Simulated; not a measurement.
# Magnetic state of SrFeO3 from several starts, part 2 of 2

Aim: find out whether SrFeO3 carries moments, and which collinear order costs least.

Plane-wave spin-polarised DFT; first run at PBE with U = 4.5 eV on Fe d; each input names its own settings.

So far, largest site moment (μB): step 2 (order 1, typed as ferro +) 3.43; step 3 (order 2, typed as antiferro q=(0,1/2,1/2) +−) 3.32.

**4. Order 3, typed as antiferro q=(0,0,1/2) +−**

Level of this step: PBE with U = 4.5 eV on Fe d; plane-wave spin-polarised DFT, collinear, PAW, self-consistent single point; PAW set soft_1.

A self-consistent run from these starting moments shows which magnetic state they lead to.

The shells start from the occupation matrices of the lowest run so far, in the hope that the orders share one orbital state.

The cell is doubled to 10 atoms to hold this order.

This run holds the same structure in another cell (b 7.658 → 3.829 Å, c 5.415 → 7.658 Å, α 45.0 → 90.0°).

input.yaml

```yaml
crystal:
  lattice:
    - [3.8288137933, 0.0, 0.0]
    - [0.0, 3.8288137933, 0.0]
    - [0.0, 0.0, 7.6576275866]
  atoms:
    - { symbol: Sr, position: [0.0, 0.0, 0.0] }
    - { symbol: Sr, position: [0.0, 0.0, 0.5] }
    - { symbol: Fe, position: [0.5, 0.5, 0.25], spin: 4.0 }
    - { symbol: Fe, position: [0.5, 0.5, 0.75], spin: -4.0 }
    - { symbol: O, position: [0.0, 0.5, 0.25] }
    - { symbol: O, position: [0.0, 0.5, 0.75] }
    - { symbol: O, position: [0.5, 0.0, 0.25] }
    - { symbol: O, position: [0.5, 0.0, 0.75] }
    - { symbol: O, position: [0.5, 0.5, 0.0] }
    - { symbol: O, position: [0.5, 0.5, 0.5] }
magnetization:
  spin_polarized: true
kpoints:
  mp_grid: { grid: [6, 6, 3] }
hamiltonian:
  xc: pbe
  hubbard:
    occupation_matrices:
      a1_more:
        matrix:
          - [0.888, 0.0, 0.0, 0.0, 0.0]
          - [0.0, 0.9974, 0.0, 0.0, 0.0]
          - [0.0, 0.0, 0.9974, 0.0, 0.0]
          - [0.0, 0.0, 0.0, 0.888, 0.0]
          - [0.0, 0.0, 0.0, 0.0, 0.9974]
      a1_less:
        matrix:
          - [0.3187, 0.0, 0.0, 0.0, 0.0]
          - [0.0, 0.1779, 0.0, 0.0, 0.0]
          - [0.0, 0.0, 0.1779, 0.0, 0.0]
          - [0.0, 0.0, 0.0, 0.3187, 0.0]
          - [0.0, 0.0, 0.0, 0.0, 0.1779]
    sites:
      - { site: 2, l: d, u_eff: 4.5, starting_ns: [{ spin: up, occupation_matrix: a1_more }, { spin: down, occupation_matrix: a1_less }] }
      - { site: 3, l: d, u_eff: 4.5, starting_ns: [{ spin: up, occupation_matrix: a1_less }, { spin: down, occupation_matrix: a1_more }] }
    projectors: ortho-atomic
  pseudopotentials: { kind: paw, paw: { folder: soft_1 } }
scf:
  occupations: { method: fermi_dirac, width: 0.05 }
  lower_state_search: "off"
checkpoint:
  write: ground.run
  compress: false
  write_wavefunctions: false
  write_every: 100000
```

Started as:

```console
$ dft run input.yaml --threads 4 --pin off --max-ram 8192MiB --backend cpu --events-out ev --progress --plain --runs-dir out
```

Numbers of over 12 decimals in the logs are rounded to 6 here.

The log of the run:

```text
[...]
Crystal: 10 atoms, lattice volume = 112.259 Å³
Basis set: ecut = 420 eV, 2153 PW (Γ)
Bands: 58, of which v1, the nominal top of the filled ones, is band 44 counted from 1 (43 counted from 0)
Symmetry: 16 space group operations
[...]
k-points: 20 of 108
[...]
Starting moments: Σ|m| = 8 μB on 2 of 10 sites
[...]
Free energy (F): -19453.230037 eV
[...]
Internal energy: -19453.214682 eV  (E = F + TS)
E sigma→0 (E₀):  -19453.222359 eV
Entropy (-TS):   -0.015355 eV (-1.535 meV/atom)
Fermi energy:    10.686950 eV
[...]
--- Specified on-site occupations, and those of the state reported ---
  electrons in the specified blocks: 11.8786 specified, 11.9262 found
[...]
Occupation matrices written to <dir>
[key lines of the parts left out:]
SCF converged after 17 iterations
Magnetization: 0.0000 μB (44.0000 up, 44.0000 down)
```

It took 2.9 s on 4 threads of Intel Xeon 6975P-C (Granite Rapids), shared host; peak memory 0.62 GiB; 9.9 s of CPU time.

Site moment by atom:

```csv
atom,site moment (μB)
Sr1,0.00
Sr2,0.00
Fe3,3.36
Fe4,-3.36
O5,0.06
O6,-0.06
O7,0.06
O8,-0.06
O9,0.00
O10,0.00
```

The run ends antiferromagnetic, with moments up to 3.36 μB, 14.9 meV an atom above the first run in free energy.

**5. Run 4 (antiferro q=(1/2,1/2,1/2) +−)**

To compare like with like, the orbital state of the lowest run so far is carried over.

This order needs a doubled cell of 10 atoms.

This run holds the same structure in another cell (a 3.829 → 7.658 Å, b 3.829 → 5.415 Å, c 7.658 → 5.415 Å, α 90.0 → 60.0°, β 90.0 → 45.0°, γ 90.0 → 45.0°).

input.yaml, the sections that differ from step 4:

```yaml
crystal:
  lattice:
    - [7.6576275866, 0.0, 0.0]
    - [3.8288137933, 3.8288137933, 0.0]
    - [3.8288137933, 0.0, 3.8288137933]
  atoms:
    - { symbol: Sr, position: [0.0, 0.0, 0.0] }
    - { symbol: Sr, position: [0.5, 0.0, 0.0] }
    - { symbol: Fe, position: [0.75, 0.5, 0.5], spin: 4.0 }
    - { symbol: Fe, position: [0.25, 0.5, 0.5], spin: -4.0 }
    - { symbol: O, position: [0.5, 0.5, 0.5] }
    - { symbol: O, position: [0.0, 0.5, 0.5] }
    - { symbol: O, position: [0.0, 0.0, 0.5] }
    - { symbol: O, position: [0.5, 0.0, 0.5] }
    - { symbol: O, position: [0.0, 0.5, 0.0] }
    - { symbol: O, position: [0.5, 0.5, 0.0] }
kpoints:
  mp_grid: { grid: [3, 6, 6] }
# magnetization, hamiltonian, scf, checkpoint: as in step 4
```

The log of the run:

```text
[...]
Crystal: 10 atoms, lattice volume = 112.259 Å³
Basis set: ecut = 420 eV, 2133 PW (Γ)
Bands: 58, of which v1, the nominal top of the filled ones, is band 44 counted from 1 (43 counted from 0)
Symmetry: 48 space group operations
[...]
k-points: 10 of 108
[...]
Starting moments: Σ|m| = 8 μB on 2 of 10 sites
[...]
Free energy (F): -19452.822437 eV
[...]
Internal energy: -19452.806135 eV  (E = F + TS)
E sigma→0 (E₀):  -19452.814286 eV
Entropy (-TS):   -0.016302 eV (-1.630 meV/atom)
Fermi energy:    10.728910 eV
[...]
--- Specified on-site occupations, and those of the state reported ---
  electrons in the specified blocks: 11.8786 specified, 12.0027 found
[...]
Occupation matrices written to <dir>
[key lines of the parts left out:]
SCF converged after 19 iterations
Magnetization: 0.0000 μB (44.0000 up, 44.0000 down)
```

It took 2 s on 4 threads; peak memory 0.58 GiB.

The run ends antiferromagnetic, with moments up to 3.25 μB, 55.6 meV an atom above the first run in free energy.

**6. Energies of the orders**

Lowest of the starts tried; no proof of the ground state. Ranking, by row:

```csv
typed order,final state,order kept,energy over the lowest (meV an atom),energy (meV a magnetic atom),largest moment (μB),net moment (μB a cell),atoms
ferro +,ferromagnetic,yes,0,0,3.432,4.073,5
"antiferro q=(0,0,1/2) +-",antiferromagnetic,yes,14.87,74.33,3.362,0,10
"antiferro q=(0,1/2,1/2) +-",antiferromagnetic,yes,32.47,162.3,3.315,0,10
"antiferro q=(1/2,1/2,1/2) +-",antiferromagnetic,yes,55.63,278.1,3.252,0,10
```

**7. Against a Heisenberg model**

Couplings from a run on the lowest state (constrained moments), for some of the shells:

```csv
pair,distance (Å),mean J (meV),range within the shell (meV)
Fe–Fe,3.83,21.1,0
Fe–Fe,5.41,-1.56,0
Fe–Fe,6.63,0.0607,0
Fe–Fe,7.66,0.704,0
Fe–Fe,8.56,-0.0777,0
Fe–Fe,9.38,0.0127,0
```

With E = −Σ J e·e over ordered pairs, summed pair by pair out to 10.83 Å, the orders cost (meV a magnetic atom):

```csv
typed order,self-consistent,from the couplings
ferro +,0.0,0.0
"antiferro q=(0,0,1/2) +-",74.3,59.3
"antiferro q=(0,1/2,1/2) +-",162.3,141.4
"antiferro q=(1/2,1/2,1/2) +-",278.1,249.9
```

**8. Outcome**

| Property | Result |
| --- | --- |
| lowest state found | ferromagnetic (typed ferro +) |
| largest site moment in that state | 3.43 μB |
| net moment a cell in that state | 4.07 μB |
| next state | antiferromagnetic, 74.3 meV a magnetic atom higher |

Of the runs that finished, the ferromagnetic state from the start «ferro +» lies lowest, with moments up to 3.43 μB, 74 meV a magnetic atom below the next, an antiferromagnetic state. The moments on Fe change by no more than 6 % between the orders, so they keep their size. The couplings rank the orders as the self-consistent runs do; the largest miss is 28.2 meV, on an order at 278 meV.

**Limits.** Only free energies at a smearing of 0.05 eV are compared; with states at the Fermi level the differences shift at zero width. Only the starts of this study were tried, which is no proof of the ground state: further patterns and wavevectors are not in the ranking. Computed site moments are spin alone, inside a sphere; measured ones hold the orbital part as well. The cell is a computed entry of a database, at its computed volume; whether it is the phase that this substance takes at low temperature was not checked, so the results belong to this structure alone. This state has no gap, for one spin at least. Whether the real crystal is a metal was not checked: correlation or a distortion that this level or cell lacks can open a gap in such compounds, and a U can create order in a metal.

Calculation against experiment:

| quantity | measured | PBE with U = 4.5 eV on Fe d |
| --- | --- | --- |
| moment (Fe) (μB) | 2.96 | 3.43 (+15.9 %) |

Measured values from arxiv:1207.0921 (2012).

Verdict: The moment is off by +15.9 %. No cell relaxation is part of this session.

[Logs and program files are shortened in this print: banners, set-up blocks, solver, clock and traceback lines can be left out without a mark of their own.]

[Logs are printed without paths, hosts, clocks, repeated set-up lines and the standing remarks that a program may print on its own settings, such as how far it seeks lower states.]

[Hosts, paths, dates, database ids (printed as entryN), source tags and the programs' standing remarks are cut or masked in the printed files.]

[Where a cell is said to come from a database of computed structures, the database is the Materials Project.]
